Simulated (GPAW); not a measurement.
# Mg2Ge (Fm-3m): the Mg K absorption edge, part 3 of 3

What does one-electron theory with a core hole give for the Mg K edge of Mg2Ge (Fm-3m)?

GPAW 26.7.0; X-ray absorption from dipole matrix elements to empty bands, plane-wave PAW revPBE.

So far. Step 5 (Spectrum with XCH, Mg atom 2): The total-energy difference is 1315.28 eV. One term is added: -12.99 eV, since the hole is spin-paired here and a spin-polarised one costs that much less in the free atom (computed apart). The photon energy is then 1302.29 eV. The tabulated edge of the element is 1303 eV. The functional leaves an error of a few eV in such absolute values. Step 6 (Spectrum with HCH, Mg atom 2): Against the first run the r.m.s. difference is 25 %. A shift of +0.6 eV leaves 14 %.

The database entry behind the starting cell differs from later determinations by our own check (0.1 to 0.3 % short, probably kX units), so it need not match the best structure at ambient conditions.

### Step 8. Spectrum with XCH, Mg atom 2

A smaller cell brings the holes closer; here they are 4.5 Å apart.

Changed against the first core-hole run: supercell atoms from 18 to 9; the field's mesh follows (3×3×3 to 4×4×4).

The input, xas.py:

```python
import numpy as np
from ase import Atoms
from ase.parallel import parprint, paropen
from gpaw import GPAW, PW, FermiDirac, Mixer, MixerDif, setup_paths
from gpaw.test import gen
setup_paths.insert(0, '.')
gen('Mg', name='fch1s', xcname='revPBE', corehole=(1, 0, 1), write_xml=True)
from gpaw.mpi import world
world.barrier()

atoms = Atoms('Ge3Mg6',
    cell=[[0, -3.189, -3.189],
     [0, -3.189, 3.189],
     [-9.567, 0, 3.189]],
    scaled_positions=[[0, 0, 0],
     [0.66666667, 0.33333333, 0.33333333],
     [0.33333333, 0.66666667, 0.66666667],
     [0.25, 0.25, 0.5],
     [0.91666667, 0.58333333, 0.83333333],
     [0.58333333, 0.91666667, 0.16666667],
     [0.41666667, 0.08333333, 0.83333333],
     [0.08333333, 0.41666667, 0.16666667],
     [0.75, 0.75, 0.5]],
    pbc=True)
atoms.calc = calc = GPAW(legacy_gpaw=True, mode=PW(430), xc='revPBE', setups={3: 'fch1s'},
    kpts={'size': (4, 4, 4), 'gamma': True}, occupations=FermiDirac(0.1),
    charge=-1, mixer=Mixer(0.1, 5, 50), maxiter=150,
    convergence={'density': 0.0001}, txt='scf.txt')
energy = atoms.get_potential_energy() + calc.get_reference_energy()
ef = calc.get_fermi_level()
out = dict(energy=energy, fermi=ef, forces=atoms.get_forces().tolist())
parprint(f'all-electron energy {energy:.4f} eV, Fermi level {ef:.4f} eV')
ev = np.array([[calc.get_eigenvalues(k, s) for k in range(len(calc.get_ibz_k_points()))] for s in range(calc.get_number_of_spins())])
out['homo'], out['lumo'], out['counts'] = ev[ev < ef].max(), ev[ev > ef].min(), sorted(set((ev < ef).sum((0, 2)).tolist()))
out['filled'] = (ev[:, 0] < ef).sum(1).tolist()

from ase.units import Ha
from gpaw.xas import dipole_matrix_elements
nb = int(calc.get_number_of_electrons() / 2) + 119
top, nb = nb, nb + 8 + nb // 12
nscf = calc.fixed_density(kpts={'size': (5, 5, 5), 'gamma': True}, nbands=nb,
    convergence={'bands': top, 'eigenstates': 1e-5}, maxiter=60, txt='nscf.txt')
cell = atoms.cell.array
ops = [cell.T @ U.T @ np.linalg.inv(cell.T) for U in nscf.wfs.kd.symmetry.op_scc]
E = np.arange(-6, 34, 0.1)
fwhm = np.interp(E, [4, 25], [0.9, 3.5])
Y, X, zero, highest = 0, 0, 1e9, 1e9
for spin in range(nscf.get_number_of_spins()):
    wfs = nscf.wfs
    A = dipole_matrix_elements(wfs.setups[3])
    eps = np.zeros((wfs.kd.nibzkpts, nb))
    d = np.zeros((3, A.shape[1], wfs.kd.nibzkpts, nb), complex)
    for kpt in wfs.kpt_u:
        if kpt.s == spin and 3 in kpt.P_ani:
            eps[kpt.k] = kpt.eps_n * Ha
            d[:, :, kpt.k] = (kpt.weight * wfs.nspins / 2) ** 0.5 * np.inner(A, kpt.P_ani[3])
    world.sum(eps)
    world.sum(d)
    T = np.einsum('amkn,bmkn->abkn', d, d.conj()).real
    T = sum(np.einsum('ai,ijkn,bj->abkn', R, T, R) for R in ops) / len(ops)
    empty = eps > ef
    zero, highest = min(zero, eps[empty].min()), min(highest, eps[:, top - 1].min())
    lines = [(eps, T, empty)] if spin == 0 else lines + [(eps, T, empty)]
for eps, T, empty in lines:
    f = np.einsum('aakn->akn', T).reshape(3, -1)
    x = eps.ravel() - zero
    w = np.interp(x, E, fwhm) / 2.35482
    g = np.exp(-0.5 * ((E[:, None] - x) / w) ** 2) / (w * (2 * np.pi) ** 0.5)
    Y = Y + (f * empty.ravel()) @ g.T
    X = X + (f * ~empty.ravel()) @ g.T
out.update(E=E.round(2).tolist(), xas=Y.tolist(), xes=X.tolist(), zero=zero, valid=highest - zero, nk=len(eps), nb=nb)
for i in range(0, len(E), 10):
    parprint(f'{E[i]:7.2f}', *(f'{v:10.3e}' for v in Y[:, i]))
import json
with paropen('out.json', 'w') as f:
    json.dump(out, f)
```

On the command line:

```console
$ OMP_NUM_THREADS=1 mpirun -n 4 gpaw python xas.py
```

Numbers of over 12 decimals in the logs are rounded to 6 here.

Log:

```text
Input parameters:
  charge: -1
  convergence: {density: 0.0001}
  kpts: {gamma: True,
         size: (4, 4, 4)}
  maxiter: 150
  mixer: {backend: pulay,
          beta: 0.1,
          method: separate,
          nmaxold: 5,
          weight: 50}
  mode: {ecut: 430.0,
         name: pw}
  occupations: {fixmagmom: False,
                name: fermi-dirac,
                width: 0.1}
  setups: {3: fch1s}
  xc: revPBE

[...]
warnings.warn('Using symmetrized grid: ({},{},{}).\n'.format(*N_c))
<dir> UserWarning: Using symmetrized grid: (49,49,49).

  warnings.warn('Using symmetrized grid: ({},{},{}).\n'.format(*N_c))
<dir> UserWarning: Using symmetrized grid: (49,49,49).

  warnings.warn('Using symmetrized grid: ({},{},{}).\n'.format(*N_c))
all-electron energy -202725.2556 eV, Fermi level 5.1692 eV
[...]
32.00  6.560e-06  6.286e-06  6.286e-06
  33.00  6.467e-06  6.347e-06  6.347e-06
[key lines of the parts left out:]
Converged after 15 iterations.
Dipole moment: (-0.000000, 0.152546, 0.000000) |e|*Ang
Free energy:    -30.930525
Fermi level: 5.16917
```

The job ended after 3.7 min (4 MPI ranks of Arm Neoverse V2, shared host; peak memory 0.52 GiB; 15 min of CPU time).

```csv
E (eV),first run,this run
-2.0,0.00,0.00
-1.0,0.00,0.00
0.0,0.33,0.27
1.0,1.10,0.89
2.0,1.74,1.99
3.0,1.01,0.93
4.0,1.01,0.83
5.0,1.00,1.21
6.0,1.07,1.11
7.0,0.94,0.93
8.0,0.98,0.95
9.0,1.64,1.77
10.0,1.36,1.45
11.0,1.17,1.04
12.0,1.07,0.93
13.0,0.92,0.95
14.0,0.81,0.94
15.0,0.77,0.82
16.0,0.72,0.71
17.0,0.70,0.68
18.0,0.69,0.68
19.0,0.64,0.66
20.0,0.56,0.60
21.0,0.54,0.56
22.0,0.59,0.59
23.0,0.69,0.68
24.0,0.72,0.72
25.0,0.65,0.67
26.0,0.56,0.58
27.0,0.52,0.54
28.0,0.56,0.57
29.0,0.63,0.63
```

Against the first run the r.m.s. difference is 11 %. The highest intensity below 16 eV goes from 1.8 eV (1.77) to 2.0 eV (1.99).

The photon energy of the zero moves by -0.08 eV.

### Step 9. What the core hole does

Both curves are counted from their own zero, so only the shift of weight within the empty states shows.

```csv
E (eV),no hole,XCH
-2.0,0.00,0.00
-1.0,0.00,0.00
0.0,0.05,0.33
1.0,0.24,1.10
2.0,0.64,1.74
3.0,1.20,1.01
4.0,0.71,1.01
5.0,0.83,1.00
6.0,0.97,1.07
7.0,0.66,0.94
8.0,0.82,0.98
9.0,1.00,1.64
10.0,1.28,1.36
11.0,1.12,1.17
12.0,1.69,1.07
13.0,1.65,0.92
14.0,1.09,0.81
15.0,1.10,0.77
16.0,1.29,0.72
17.0,1.19,0.70
18.0,0.97,0.69
19.0,0.94,0.64
20.0,0.96,0.56
21.0,0.88,0.54
22.0,0.78,0.59
23.0,0.78,0.69
24.0,0.90,0.72
25.0,0.98,0.65
26.0,0.93,0.56
27.0,0.82,0.52
28.0,0.74,0.56
29.0,0.75,0.63
30.0,0.83,0.69
```

With each curve scaled to its own mean, the area from −2 to 6 eV with the hole is 6.8 against 4.2, and the centre of weight from −1 to 20 eV moves by -2.1 eV: the hole pulls the absorber's empty states down.

### Step 10. What came out

| Property | Result |
| --- | --- |
| absorber and edge | Mg K, atom 2 of the ground-state input (counted from 1) |
| surroundings | 4 Ge at 2.76 Å and 6 Mg at 3.19 Å (10-fold, site symmetry -43m) |
| highest intensity below 16 eV | 1.8 eV above the zero, height 1.77 |
| photon energy of the zero, with the added terms | 1302.3 eV (raw 1315.3 eV; uncertain by a few eV) |

What this shows: The Mg K edge of atom 2, with 4 Ge at 2.76 Å and 6 Mg at 3.19 Å (10-fold, site symmetry -43m), has its highest intensity of the first 16 eV at 1.8 eV above the zero, near 1304 eV in photon energy (uncertain by a few eV), 1.8 times the mean level of the first 20 eV (Gaussian full width 0.9 eV up to 4 eV, rising linearly to 3.5 eV at 25 eV). With each curve scaled to its own mean, the area from −2 to 6 eV with the hole is 6.8 against 4.2, and the centre of weight from −1 to 20 eV moves by -2.1 eV: the hole pulls the absorber's empty states down. Changing the core hole from full to half alters the shape by 25 % r.m.s., a modest effect on the whole, though the highest intensity moves to 9.9 eV. Changing the supercell atoms from 18 to 9 alters the shape by 11 % r.m.s., a modest effect on the whole. The gap reads 0.14 to 0.37 eV on different meshes, so it is partly a figure of the sampling, and the zero with it. The mesh is coarse (0.32 Å⁻¹ between points), so small maxima may be mesh ripples. The structure is a published determination, not relaxed.

[Banner, clock and machine lines of the logs are left out without a mark of their own.]

[Logs are printed without paths, hosts, clocks, repeated set-up lines and the standing remarks that a program may print on its own settings, such as how far it seeks lower states.]

[Hosts, paths, dates, database ids (printed as entryN), source tags and the programs' standing remarks are cut or masked in the printed files.]

[Lists of maxima count a maximum above −3 eV only where it reaches 4 % of the highest in the window and stands out from its surroundings by 2 % of it (1.5 % where it reaches 55 %); shoulders and weaker maxima are passed over, and of the rest the first, up to two pre-edge ones and the few strongest are named.]
